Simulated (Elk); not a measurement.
## TlNiI3: spin-resolved bands and density of states

Aim: the bands and densities of states of TlNiI3 in the lowest state of several starts.

Calculated with Elk 11.2.3 (patched build); PBE; all-electron APW+lo, Dirac cores, scalar-relativistic bands.

## 1. The starting structure

The structure is cubic, space group Pm-3m (No. 221). The conventional cell has a = 5.536 Å, b = 5.536 Å, c = 5.536 Å, α = 90.00°, β = 90.00°, γ = 90.00°. Nearest to Ni lie 6 I at 2.77 Å. Tl has 12 I at 3.91 Å nearest. Nearest to I lie 2 Ni at 2.77 Å. invented: MnTlCl3 (Pm-3m) with Ni for Mn, I for Cl. Farther neighbours and most contacts between anions are not listed.

The cell is a made-up one and need not be a known phase.

## 2. Ground-state run

Bands and densities of states are read from a converged potential, so the magnetic state comes first.

This is the lowest of the starts that converged (ferro +).

Moments are seeded by fields in the spheres (the last three columns under atoms), set against the wanted direction and reduced each loop.

Contents of elk.in:

```
tasks
  0

xctype
  20

rgkmax
  7.0

nempty
  14

swidth
  0.003

reducebf
  0.6

epsengy
  1e-05

maxscl
  100

lmaxi
  2

spinpol
  .true.

sppath
  './'

avec
  10.46240254858 0.00000000000 0.00000000000
  0.00000000000 10.46240254858 0.00000000000
  0.00000000000 0.00000000000 10.46240254858

atoms
  3
  'Ni.in'
  1
  0.5000000000 0.5000000000 0.5000000000   0.000000 0.000000 -0.200000
  'Tl.in'
  1
  0.0000000000 0.0000000000 0.0000000000   0.000000 0.000000 0.000000
  'I.in'
  3
  0.0000000000 0.5000000000 0.5000000000   0.000000 0.000000 0.000000
  0.5000000000 0.5000000000 0.0000000000   0.000000 0.000000 0.000000
  0.5000000000 0.0000000000 0.5000000000   0.000000 0.000000 0.000000

ngridk
  4 4 4
```

On the command line:

```
> OMP_NUM_THREADS=4 elk
```

Numbers of over 12 decimals in the logs are rounded to 6 here.

Output:

```text
Warning(gndstate): core states of species 1 leak from the muffin-tin :   0.2761398440E-03
Warning(gndstate): core states of species 3 leak from the muffin-tin :   0.1992184427E-03

--- INFO.OUT ---
┌─────────────────────────┐
│ Elk code version 11.2.3 │
└─────────────────────────┘

All units are atomic (Hartree, Bohr, etc.)

┌─────────────────────────────────────────────────┐
│ Ground-state run starting from atomic densities │
└─────────────────────────────────────────────────┘

Lattice vectors :
   10.46240255       0.000000000       0.000000000
   0.000000000       10.46240255       0.000000000
   0.000000000       0.000000000       10.46240255

Species : 1 (Ni)
 parameters loaded from : Ni.in
 name : nickel
 nuclear charge    :   -28.00000000
 electronic charge :    28.00000000
 atomic mass :    106991.5231
 muffin-tin radius :    2.400000000
 number of radial points in muffin-tin :    993
 inner part over the whole radius :   0.9944305101E-02
 number on inner part of muffin-tin    :    701
 approximate nuclear radius :   0.7325707712E-04
 number of mesh points to nuclear radius :    335
 atomic positions (lattice), magnetic fields (Cartesian) :
  1 :   0.00000000  0.00000000  0.00000000    0.00000000  0.00000000 -0.20000000

Species : 2 (Tl)
 parameters loaded from : Tl.in
 name : thallium
 nuclear charge    :   -81.00000000
 electronic charge :    81.00000000
 atomic mass :    372567.9643
 muffin-tin radius :    2.800000000
 number of radial points in muffin-tin :   1393
 inner part over the whole radius :   0.9893942913E-02
 number on inner part of muffin-tin    :   1000
 approximate nuclear radius :   0.1043008296E-03
 number of mesh points to nuclear radius :    525
 atomic positions (lattice), magnetic fields (Cartesian) :
  1 :   0.50000000  0.50000000  0.50000000    0.00000000  0.00000000  0.00000000

Species : 3 (I)
 parameters loaded from : I.in
 name : iodine
 nuclear charge    :   -53.00000000
 electronic charge :    53.00000000
 atomic mass :    231332.6972
 muffin-tin radius :    2.600000000
 number of radial points in muffin-tin :   1193
 inner part over the whole radius :   0.9964907323E-02
 number on inner part of muffin-tin    :    851
 approximate nuclear radius :   0.9002358621E-04
 number of mesh points to nuclear radius :    431
 atomic positions (lattice), magnetic fields (Cartesian) :
  1 :   0.50000000  0.00000000  0.00000000    0.00000000  0.00000000  0.00000000
  2 :   0.00000000  0.00000000  0.50000000    0.00000000  0.00000000  0.00000000
  3 :   0.00000000  0.50000000  0.00000000    0.00000000  0.00000000  0.00000000

Total number of atoms per unit cell :    5
Total muffin-tin volume :    370.7246883
 ratio of muffin-tin to unit cell volume :   0.3237108315

Spin treatment :
 spin-polarised
 global magnetic field (Cartesian) :    0.000000000       0.000000000       0.000000000
 collinear magnetisation in z-direction

Number of Bravais lattice symmetries :   48
Number of crystal symmetries         :   48
Crystal has inversion symmetry
Real symmetric eigensolver will be used

k-point grid :      4     4     4
k-point offset :    0.000000000       0.000000000       0.000000000
k-point set is reduced with full crystal symmetry group
Total number of k-points :       10

Muffin-tin radius times maximum |G+k| :    7.000000000
 using average radius
Maximum |G+k| for APW functions       :    2.692307692
Maximum (1/2)|G+k|²                   :    3.624260355
Maximum |G| for potential and density :    12.00000000
Constant for pseudocharge density :    8
 order of it for each species :   15  15  15
 order of it for pair densities of each species (exact exchange by exxq0 0: 15) :    8  11  10
Radial integration step length :    1

G-vector grid sizes :     40    40    40
Number of G-vectors :    33371

Maximum angular momentum used for
 APW functions            :    8
 outer part of muffin-tin :    6
 inner part of muffin-tin :    2

Number of empty states         :     70
Total number of valence states :    228
Total number of core states    :    182

Third-order local-orbitals added for an l without core states : T
Total number of local-orbitals :     84

Exchange-correlation functional :     20     0     0
 Perdew-Burke-Ernzerhof, Phys. Rev. Lett. 77, 3865 (1996)
 gradient requirement :    1
 generalised gradient approximation (GGA)

Smearing type :    3
 Fermi-Dirac
Smearing width :   0.3000000000E-02
Effective electronic temperature (K) :    947.3250744

Mixing type :    3
 Broyden mixing, J. Phys. A: Math. Gen. 17, L317 (1984)

Kohn-Sham potential initialised from atomic data

┌──────────────────────────────┐
│ Self-consistent loop started │
└──────────────────────────────┘

┌─────────────────┐
│ Loop number : 1 │
└─────────────────┘

Energies :
 Fermi                       :    -0.21302770556401E-01
 sum of occupied eigenvalues :     -26455.649762851
 electron kinetic            :      47701.545089711
 core electron kinetic       :      46739.171904475
 Coulomb                     :     -89877.869408097
 Coulomb potential           :     -72827.944624949
 nuclear-nuclear             :     -3539.5324263498
 electron-nuclear            :     -99904.442547243
 Hartree                     :      13566.105565496
 Madelung                    :     -53463.897095623
 xc potential                :     -1329.2177857859
 xc effective B-field        :    -0.76394544364595E-02
 external B-field            :      0.000000
 exchange                    :     -976.38343154670
 correlation                 :     -14.903277259455
 electron entropic           :    -0.36499743623507E-02
 total energy                :     -43167.614677166
 (external B-field energy excluded from total)

Density of states at Fermi energy :    117.2241954
 (states/Hartree/unit cell)

Estimated indirect band gap :   0.8007738695E-02
 from k-point 8 to k-point 8
Estimated direct band gap   :   0.8007738695E-02
 at k-point 8

Charges :
 core                        :    182.0000000
 valence                     :    86.00000000
 interstitial                :    8.860839215
 muffin-tins (core leakage)
  species : 1 (Ni)
   atom 1                    :    27.93826137     (  0.2571172532E-03)
  species : 2 (Tl)
   atom 1                    :    79.17855837     (  0.3730621179E-04)
  species : 3 (I)
   atom 1                    :    50.67411368     (  0.2014627788E-03)
   atom 2                    :    50.67411368     (  0.2014627788E-03)
   atom 3                    :    50.67411368     (  0.2014627788E-03)
 total in muffin-tins        :    259.1391608
 total calculated charge     :    267.9989377
 total charge                :    268.0000000
 error                       :   0.1062279818E-02

Moments :
 interstitial                :   0.7887556817E-01
 muffin-tins
  species : 1 (Ni)
   atom 1                    :   0.4941452637
  species : 2 (Tl)
   atom 1                    :   0.7269171640E-03
  species : 3 (I)
   atom 1                    :   0.9163373055E-01
   atom 2                    :   0.9163373055E-01
   atom 3                    :   0.9163373055E-01
 total in muffin-tins        :   0.7697733725
 total moment                :   0.8486489406

[... earlier loops left out ...]

┌──────────────────┐
│ Loop number : 21 │
└──────────────────┘

Energies :
 Fermi                       :     0.116358
 sum of occupied eigenvalues :     -26427.127912849
 electron kinetic            :      47696.401694041
 core electron kinetic       :      46738.326268357
 Coulomb                     :     -89872.501344847
 Coulomb potential           :     -72829.569012555
 nuclear-nuclear             :     -3539.5324263498
 electron-nuclear            :     -99891.463789793
 Hartree                     :      13558.494871296
 Madelung                    :     -53457.716838569
 xc potential                :     -1293.9554704727
 xc effective B-field        :    -0.51238604253768E-02
 external B-field            :      0.000000
 exchange                    :     -975.62488301960
 correlation                 :     -14.890321501508
 electron entropic           :    -0.21390145626596E-02
 total energy                :     -43166.616994341
 (external B-field energy excluded from total)

Density of states at Fermi energy :    69.29078841
 (states/Hartree/unit cell)

Estimated indirect band gap :   0.8518232332E-02
 from k-point 7 to k-point 5
Estimated direct band gap   :   0.1297279305E-01
 at k-point 7

Charges :
 core                        :    182.0000000
 valence                     :    86.00000000
 interstitial                :    8.983627173
 muffin-tins (core leakage)
  species : 1 (Ni)
   atom 1                    :    26.98220284     (  0.2761398440E-03)
  species : 2 (Tl)
   atom 1                    :    79.32289170     (  0.3618931140E-04)
  species : 3 (I)
   atom 1                    :    50.90375943     (  0.1992184427E-03)
   atom 2                    :    50.90375943     (  0.1992184427E-03)
   atom 3                    :    50.90375943     (  0.1992184427E-03)
 total in muffin-tins        :    259.0163728
 total calculated charge     :    267.9988947
 total charge                :    268.0000000
 error                       :   0.1105267510E-02

Moments :
 interstitial                :   0.3370580362E-01
 muffin-tins
  species : 1 (Ni)
   atom 1                    :   0.4014231628
  species : 2 (Tl)
   atom 1                    :   0.3200934773E-04
  species : 3 (I)
   atom 1                    :   0.2887222234E-01
   atom 2                    :   0.2887222234E-01
   atom 3                    :   0.2887222234E-01
 total in muffin-tins        :   0.4880718392
 total moment                :   0.5217776428

┌──────────────────────────────┐
│ Self-consistent loop stopped │
└──────────────────────────────┘

Warning : core states of species 1 leak from the muffin-tin :   0.2761398440E-03

Warning : core states of species 3 leak from the muffin-tin :   0.1992184427E-03

Wrote STATE.OUT
```

It took 2 min on 4 threads of Arm Neoverse V1, shared host; peak memory 0.57 GiB.

Spin moment in the muffin-tin sphere by atom:

| atom | spin moment in the muffin-tin sphere (μB) |
| --- | --- |
| Ni1 | 0.401 |
| Tl2 | 0.000 |
| I3 | 0.029 |
| I4 | 0.029 |
| I5 | 0.029 |

Read from the output:

| Quantity | Value |
| --- | --- |
| density of states at the Fermi level | 2.546 states/eV/cell |
| moment between the spheres | 0.03371 μB |
| magnetization | 0.5218 μB |
| final state | ferromagnetic |

## 3. Levels along a path and on the mesh

The potential is kept. Point names follow a standard table for this cell's lattice and can differ from other conventions. The density of states is interpolated from the levels on the mesh (so its value at the Fermi level can differ from the smeared one of the ground-state run), and the bands are solved anew along a path of special points.

elk.in, as its differences from that of step 2:

```diff
@@ -1,3 +1,7 @@
 tasks
-  0
+  10
+  20
+  15
+  33
+  73
 
@@ -42,3 +46,3 @@
   1
-  0.5000000000 0.5000000000 0.5000000000   0.000000 0.000000 -0.200000
+  0.5000000000 0.5000000000 0.5000000000   0.000000 0.000000 -0.000200
   'Tl.in'
@@ -54 +58,22 @@
   4 4 4
+
+wplot
+  300 60 1
+  -0.35000 0.25000
+
+plot1d
+  7 84
+  0.00000000 0.00000000 0.00000000
+  0.00000000 0.50000000 0.00000000
+  0.50000000 0.50000000 0.00000000
+  0.00000000 0.00000000 0.00000000
+  0.50000000 0.50000000 0.50000000
+  0.00000000 0.50000000 0.00000000
+  0.50000000 0.50000000 0.50000000
+
+plot3d
+  0 0 0
+  1 0 0
+  0 1 0
+  0 0 1
+  28 28 28
```

On the command line:

```
> OMP_NUM_THREADS=4 elk
```

Output:

```text
┌─────────────────────────────────┐
│ Elk code version 11.2.3 started │
└─────────────────────────────────┘

Info(readinput): the functional depends on the density's gradient
 muffin-tin radial points multiplied by    2.00000
 (not where nrmtscf is given)

┌───────────────────┐
│ Current task : 10 │
└───────────────────┘

Info(findsymcrys): atomic basis shift (lattice) :
  0.5000000000      0.5000000000      0.5000000000
See GEOMETRY.OUT for new atomic positions

Info(writedos):
 Total density of states written to TDOS.OUT

 Partial density of states written to PDOS_Sss_Aaaaa.OUT
 for all species and atoms

 Spin-quantisation axis :    0.000000000       0.000000000       1.000000000

 Eigenvalues of a random matrix symmetrised with the site
 symmetries in the Yₗₘ basis written to ELMIREP.OUT for all
 species and atoms. Degenerate eigenvalues correspond to
 irreducible representations of each site symmetry group

 Interstitial density of states written to IDOS.OUT

 Fermi energy is at zero in plots

 DOS units are states/Hartree/unit cell

┌───────────────────┐
│ Current task : 20 │
└───────────────────┘

Info(bandstr):
 Band structure plot written to BAND.OUT

 Fermi energy is at zero in plot

 Vertex location lines written to BANDLINES.OUT

┌───────────────────┐
│ Current task : 15 │
└───────────────────┘

Info(writelsj):
 muffin-tin L, S and J expectation values written to LSJ.OUT

┌───────────────────┐
│ Current task : 33 │
└───────────────────┘

Info(rhoplot): 3D density plot written to RHO3D.OUT

┌───────────────────┐
│ Current task : 73 │
└───────────────────┘

Info(vecplot):
 3D magnetisation density written to MAG3D.OUT

┌──────────────────┐
│ Elk code stopped │
└──────────────────┘
```

Wall time 77 s (4 threads); peak memory 0.9 GiB; 4.4 min of CPU time.

The electronic bands at the labelled points (eV, zero at the Fermi level; # counts the bands kept):

| point | #13 | #14 | #15 | #35 | #36 | #37 | #38 | #39 |
| --- | --- | --- | --- | --- | --- | --- | --- | --- |
| Γ | -0.95 | -0.95 | -0.95 | -0.92 | -0.92 | -0.92 | -0.75 | -0.74 |
| 0.45 of the way | -0.89 | -0.81 | -0.81 | -1.02 | -0.74 | -0.67 | -0.67 | -0.44 |
| X | -0.88 | -0.71 | -0.71 | -0.94 | -0.74 | -0.54 | -0.54 | -0.37 |
| 0.45 of the way | -0.69 | -0.62 | 0.06 | -0.63 | -0.62 | -0.52 | -0.47 | 0.44 |
| M | -0.64 | -0.25 | 1.04 | -0.49 | -0.48 | -0.48 | -0.23 | 1.43 |
| halfway | -0.80 | -0.76 | -0.05 | -0.67 | -0.64 | -0.62 | -0.61 | 0.31 |
| Γ | -0.95 | -0.95 | -0.95 | -0.92 | -0.92 | -0.92 | -0.75 | -0.74 |
| halfway | -0.81 | -0.05 | -0.05 | -0.70 | -0.70 | -0.63 | 0.30 | 0.30 |
| R | -0.24 | 1.06 | 1.06 | -0.22 | -0.22 | -0.22 | 1.45 | 1.45 |
| halfway | -0.58 | -0.11 | 0.29 | -0.75 | -0.50 | -0.46 | 0.25 | 0.69 |
| X | -0.88 | -0.71 | -0.71 | -0.94 | -0.74 | -0.54 | -0.54 | -0.37 |
| 0.53 of the way | -0.55 | -0.03 | 0.38 | -0.74 | -0.49 | -0.46 | 0.34 | 0.77 |
| R | -0.24 | 1.06 | 1.06 | -0.22 | -0.22 | -0.22 | 1.45 | 1.45 |

The density of states has structure finer than the step of the table below, so its rows give means over 0.5 eV, whole bins alone (the curve runs from -9.52 to 6.75 eV). Peaks (eV: height): up -5.22: 4.52, -3.27: 6.78, -1.47: 5.11, -0.87: 8.55; down -5.22: 4.68, -3.21: 5.22, -1.47: 3.73, -0.60: 11.3; Ni1 d up -3.27: 1.22, -1.14: 3.06, -0.82: 4.30; Ni1 d down -0.65: 7.93; Tl2 p up 2.67: 0.383, 3.21: 0.878, 3.59: 1.03, 3.92: 0.834.

The density of states by energy, zero at the Fermi level; means over each step; 7 of 8 lines; values in states/eV/cell:

| energy (eV) | up | down | Ni1 d up | Ni1 d down | Tl2 p up | Tl2 p down | I3 p up |
| --- | --- | --- | --- | --- | --- | --- | --- |
| -6.0 | 5.5e-4 | 1.2e-4 | 0 | 0 | 0 | 0 | 7.4e-5 |
| -5.5 | 0.734 | 0.660 | 0.00347 | 0.00266 | 6.2e-5 | 6.2e-5 | 0.0404 |
| -5.0 | 1.86 | 1.85 | 0.0148 | 0.00993 | 4.5e-4 | 4.3e-4 | 0.0988 |
| -4.5 | 0.842 | 0.830 | 0.0386 | 0.0250 | 1.1e-4 | 1.4e-4 | 0.109 |
| -4.0 | 0.596 | 0.657 | 0.0437 | 0.0231 | 8.2e-4 | 0.00131 | 0.0800 |
| -3.5 | 2.72 | 1.81 | 0.333 | 0.105 | 0.0175 | 0.0119 | 0.409 |
| -3.0 | 2.38 | 2.72 | 0.576 | 0.407 | 0.0160 | 0.0237 | 0.317 |
| -2.5 | 2.64 | 2.81 | 0.621 | 0.614 | 0.0171 | 0.0158 | 0.336 |
| -2.0 | 2.14 | 2.16 | 0.591 | 0.395 | 0.0143 | 0.0149 | 0.267 |
| -1.5 | 3.60 | 3.08 | 1.15 | 0.638 | 0.0214 | 0.0210 | 0.448 |
| -1.0 | 6.24 | 3.74 | 3.26 | 1.17 | 0.0197 | 0.0141 | 0.577 |
| -0.5 | 4.06 | 6.69 | 1.79 | 4.28 | 0.0133 | 0.0186 | 0.474 |
| 0.0 | 1.42 | 1.31 | 0.632 | 0.736 | 0.00565 | 0.00362 | 0.162 |
| 0.5 | 0.605 | 1.12 | 0.282 | 0.627 | 0.00136 | 0.00370 | 0.0699 |
| 1.0 | 0.147 | 0.492 | 0.0694 | 0.270 | 6.9e-5 | 8.6e-4 | 0.0210 |
| 1.5 | 0.0117 | 0.0819 | 1.3e-4 | 0.0407 | 1.7e-4 | 1.3e-4 | 2.7e-4 |
| 2.0 | 0.107 | 0.0765 | 0.00172 | 0.00161 | 0.00796 | 0.00496 | 0.00355 |
| 2.5 | 1.20 | 1.19 | 0.0137 | 0.0181 | 0.256 | 0.254 | 0.0287 |
| 3.0 | 1.48 | 1.35 | 0.00847 | 0.00954 | 0.388 | 0.365 | 0.0349 |
| 3.5 | 2.29 | 2.44 | 0.00857 | 0.0112 | 0.693 | 0.717 | 0.0713 |
| 4.0 | 1.70 | 1.63 | 0.0139 | 0.0137 | 0.541 | 0.533 | 0.0805 |
| 4.5 | 0.832 | 0.838 | 0.0240 | 0.0298 | 0.0878 | 0.0963 | 0.0469 |
| 5.0 | 0.439 | 0.497 | 0.00629 | 0.00990 | 0.0110 | 0.0145 | 0.0116 |
| 5.5 | 0.510 | 0.465 | 0.00353 | 0.00326 | 0.00162 | 0.00143 | 0.00744 |
| 6.0 | 1.63 | 1.63 | 0.0210 | 0.0211 | 0.00597 | 0.00578 | 0.0231 |

## 4. Summary of results

| Property | Result |
| --- | --- |
| state | ferromagnetic |
| largest moment | 0.401 μB |

**Reading.** Right at the Fermi level (the table gives means over its steps) the density of states is 1.4 states/eV a cell for spin up and 1.2 for spin down. Within the window shown, the centres of the Ni1 d states of the two spins lie 0.39 eV apart, a rough measure of the splitting of the spins. The state is the lowest of the starts that converged; no opposed start was among them. These are Kohn–Sham levels without spin–orbit coupling. With a GGA and lmaxo under 10 this build's totals carry angular errors that reach some ten meV an atom in oxides, so smaller differences are in doubt.

[Logs and program files are shortened in this print: banners, set-up blocks, solver, clock and traceback lines can be left out without a mark of their own.]

[Logs are printed without paths, hosts, clocks, repeated set-up lines and the standing remarks that a program may print on its own settings, such as how far it seeks lower states.]

[Hosts, paths, dates, database ids (printed as entryN), source tags and the programs' standing remarks are cut or masked in the printed files.]

[Where a cell is said to come from a database of computed structures, the database is the Materials Project.]
